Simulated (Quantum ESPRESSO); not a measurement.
# N K ELNES/XANES of Li2HN (Imm2) from DFT, part 2 of 2

What does one-electron theory with a core hole give for the N K edge of Li2HN (Imm2)?

Quantum ESPRESSO 7.5; X-ray absorption near-edge structure, plane-wave PAW PBEsol, one-electron final states by a Lanczos continued fraction.

So far. Step 8 (Spectrum with FCH, N atom 1): Main maxima below 24 eV (height): 1.6 eV (1.48), 4.8 eV (1.87), 6.7 eV (1.96), 15.1 eV (1.12), 17.5 eV (1.20) and 23.8 eV (0.71).  Step 8 (Spectrum with FCH, N atom 1): The hole costs E(hole) − E(ground) = 397.82 eV, and the lowest empty level of the hole cell lies at 4.70 eV, which puts the zero at 402.52 eV. One term is added: -7.82 eV, since the hole is spin-paired here and a spin-polarised one costs that much less in the free atom (computed apart).

**11. Excitation energy, N atom 1**

With the excited electron kept in the cell the system stays neutral, and the energy difference is an excitation energy by itself. In a small cell that electron takes up a good share of the lowest empty band, or all of one, which shifts the value from the true onset.

The total-energy difference is 403.41 eV. With the free-atom term of -7.82 eV for this edge, the photon energy is 395.59 eV.

**12. Reference energy of the cell**

The cell and mesh change for the next run, so it gets a reference energy of its own.

scf.in reads:

```
&control
   calculation='scf', prefix='x', pseudo_dir='../pp', outdir='tmp', tprnfor=.true.
/
&system
   ibrav=0, nat=4, ntyp=3, nbnd=10
   ecutwfc=50, ecutrho=410
   occupations='fixed'
/
&electrons
   conv_thr=4.0e-08, electron_maxstep=120
   mixing_beta=0.5
/
ATOMIC_SPECIES
N 1.0 N.pbesol-n-kjpaw.UPF
Li 1.0 Li.pbesol-sl-kjpaw.UPF
H 1.0 H.pbesol-n-kjpaw.UPF
CELL_PARAMETERS angstrom
  0.00000000 0.00000000 3.45514200
  3.54639000 0.00000000 0.00000000
  -1.77319500 2.70737500 1.72757100
ATOMIC_POSITIONS crystal
N    0.93843500 0.00000000 0.00000000
Li   0.80591300 0.71612500 0.43225000
Li   0.23816300 0.28387500 0.56775000
H    0.23748900 0.00000000 0.00000000
K_POINTS automatic
7 7 7 0 0 0
```

On the command line:

```console
> OMP_NUM_THREADS=1 mpirun --oversubscribe --bind-to none -np 4 pw.x -nk 4 -in scf.in > scf.out
```

The job ended after 3.8 s (4 MPI ranks of Intel Xeon 6975P-C (Granite Rapids), shared host; peak memory 0.07 GiB).

**13. Cell with FCH, N atom 1**

A smaller cell brings the holes closer; here they are 3.5 Å apart.

Changed against the first core-hole run: supercell atoms from 16 to 4.

scf.in: that of step 12 with these lines changed.

```diff
@@ -7,2 +7,3 @@
    occupations='fixed'
+   tot_charge=1
 /
@@ -13,3 +14,3 @@
 ATOMIC_SPECIES
-N 1.0 N.pbesol-n-kjpaw.UPF
+N0 1.0 N.pbesol-n-kjpaw-1sch.UPF
 Li 1.0 Li.pbesol-sl-kjpaw.UPF
@@ -21,3 +22,3 @@
 ATOMIC_POSITIONS crystal
-N    0.93843500 0.00000000 0.00000000
+N0   0.93843500 0.00000000 0.00000000
 Li   0.80591300 0.71612500 0.43225000
```

Run time: 3.9 s. Hardware: 4 MPI ranks; peak memory 0.07 GiB.

**14. Spectrum with FCH, N atom 1**

Changed against the first core-hole run: supercell atoms from 16 to 4.

xspectra.in reads:

```
&input_xspectra
   calculation='xanes_dipole', edge='K'
   prefix='x', outdir='tmp', xiabs=1, xe0=2.7366
   xonly_plot=.false., x_save_file='xanes.sav'
   xniter=3000, xcheck_conv=20, xerror=0.005
   xcoordcrys=.false., xepsilon(1)=1, xepsilon(2)=0, xepsilon(3)=0
/
&plot
   xnepoint=413, xemin=-10, xemax=45, terminator=.true., cut_occ_states=.true.
   xgamma=0.4
/
&pseudos
   filecore='../N.wfc'
/
&cut_occ
   cut_desmooth=0.1, cut_stepl=0.05, cut_stepu=0.05, cut_ierror=1e-5
/
8 8 8 0 0 0
```

On the command line:

```console
> OMP_NUM_THREADS=1 mpirun --oversubscribe --bind-to none -np 4 xspectra.x -nk 4 -in xspectra.in > xspectra.out
```

It took 35 s on 4 MPI ranks; peak memory 0.09 GiB; 2.3 min of CPU time.

These settings depart from the first run's and aren't meant as converged.

The scaled spectrum changes by 20 % r.m.s. The highest intensity below 16 eV goes from 6.7 eV (1.96) to 6.3 eV (2.40).

```
E (eV)  first run  this run
  -2.0       0.06      0.05
  -0.5       0.14      0.12
   1.0       0.92      0.72
   2.5       1.03      1.40
   4.0       1.31      1.22
   5.5       1.62      1.47
   7.0       1.83      1.27
   8.5       0.99      1.16
  10.0       0.57      0.58
  11.5       0.46      0.46
  13.0       0.39      0.39
  14.5       0.91      0.92
  16.0       1.00      1.04
  17.5       1.19      1.43
  19.0       0.69      0.63
  20.5       0.58      0.44
  22.0       0.59      0.49
  23.5       0.69      0.68
  25.0       0.51      0.53
  26.5       0.52      0.50
  28.0       0.39      0.40
  29.5       0.40      0.37
  31.0       0.43      0.41
```

**15. With and without the hole**

Both curves are counted from their own zero, so only the shift of weight within the empty states shows.

```
E (eV)  no hole   FCH
  -2.0     0.04  0.06
  -1.0     0.07  0.10
   0.0     0.15  0.24
   1.0     0.52  0.92
   2.0     1.05  1.18
   3.0     0.75  1.02
   4.0     0.96  1.31
   5.0     1.27  1.83
   6.0     1.65  1.56
   7.0     2.11  1.83
   8.0     1.60  1.26
   9.0     1.29  0.83
  10.0     0.70  0.57
  11.0     0.61  0.44
  12.0     0.44  0.48
  13.0     0.40  0.39
  14.0     0.76  0.62
  15.0     1.02  1.11
  16.0     0.88  1.00
  17.0     1.35  1.12
  18.0     1.15  1.10
  19.0     0.91  0.69
  20.0     0.69  0.62
  21.0     0.67  0.47
  22.0     0.67  0.59
  23.0     0.82  0.63
  24.0     0.70  0.66
  25.0     0.67  0.51
  26.0     0.68  0.52
  27.0     0.51  0.46
  28.0     0.45  0.39
  29.0     0.44  0.39
  30.0     0.44  0.40
  31.0     0.50  0.43
  32.0     0.44  0.46
```

With each curve scaled to its own mean, the area from −2 to 6 eV with the hole is 7.5 against 5.6, and the centre of weight from −1 to 20 eV moves by -0.7 eV: the hole pulls the absorber's empty states down.

**16. Summary of results**

```json
{"absorber and edge": "N K, atom 1 of the ground-state input (counted from 1)", "surroundings": "1 H at 1.03 Å, 2 Li at 2.11 Å, 4 Li at 2.14 Å and 2 Li at 2.54 Å (9-fold, site symmetry mm2)", "highest intensity below 16 eV": "6.7 eV above the zero, height 1.96", "photon energy of the zero, with the added terms": "394.7 eV (raw 402.5 eV; PBEsol puts this hole about 2 eV below PBE, itself good to a few eV)"}
```

**Reading.** The N K edge of atom 1, with 1 H at 1.03 Å, 2 Li at 2.11 Å, 4 Li at 2.14 Å and 2 Li at 2.54 Å (9-fold, site symmetry mm2), has its highest intensity of the first 16 eV at 6.7 eV above the zero, near 401 eV in photon energy (PBEsol puts this hole about 2 eV below PBE, itself good to a few eV), 2.0 times the mean level of the first 20 eV (Lorentzian half width 0.4 eV). With each curve scaled to its own mean, the area from −2 to 6 eV with the hole is 7.5 against 5.6, and the centre of weight from −1 to 20 eV moves by -0.7 eV: the hole pulls the absorber's empty states down. The neutral-cell energy lies +0.9 eV from the charged-cell zero, a gap made of the charged-cell error and of where the added electron settles. A cell with holes 3.5 Å apart changes the curve by 20 % r.m.s. (20 % after the best shift). At the N K edge of atom 1 polarisation matters most near 1.5 eV, where the curves differ by 3.4 on this scale. The holes are only 5.0 Å apart, so the shape is probably not converged with cell size; no larger cell was run here. Lifetime broadening is put in by hand, and intensities beyond about 20 eV depend on it and on the partial waves; weight that the partial waves miss at high energy is lost. The structure is a computed Materials Project entry and may be a hypothetical form.

[Logs are printed without paths, hosts, clocks, repeated set-up lines and the standing remarks that a program may print on its own settings, such as how far it seeks lower states.]

[Hosts, paths, dates, database ids (printed as entryN), source tags and the programs' standing remarks are cut or masked in the printed files.]

[Lists of maxima count a maximum above −3 eV only where it reaches 4 % of the highest in the window and stands out from its surroundings by 2 % of it (1.5 % where it reaches 55 %); shoulders and weaker maxima are passed over, and of the rest the first, up to two pre-edge ones and the few strongest are named.]
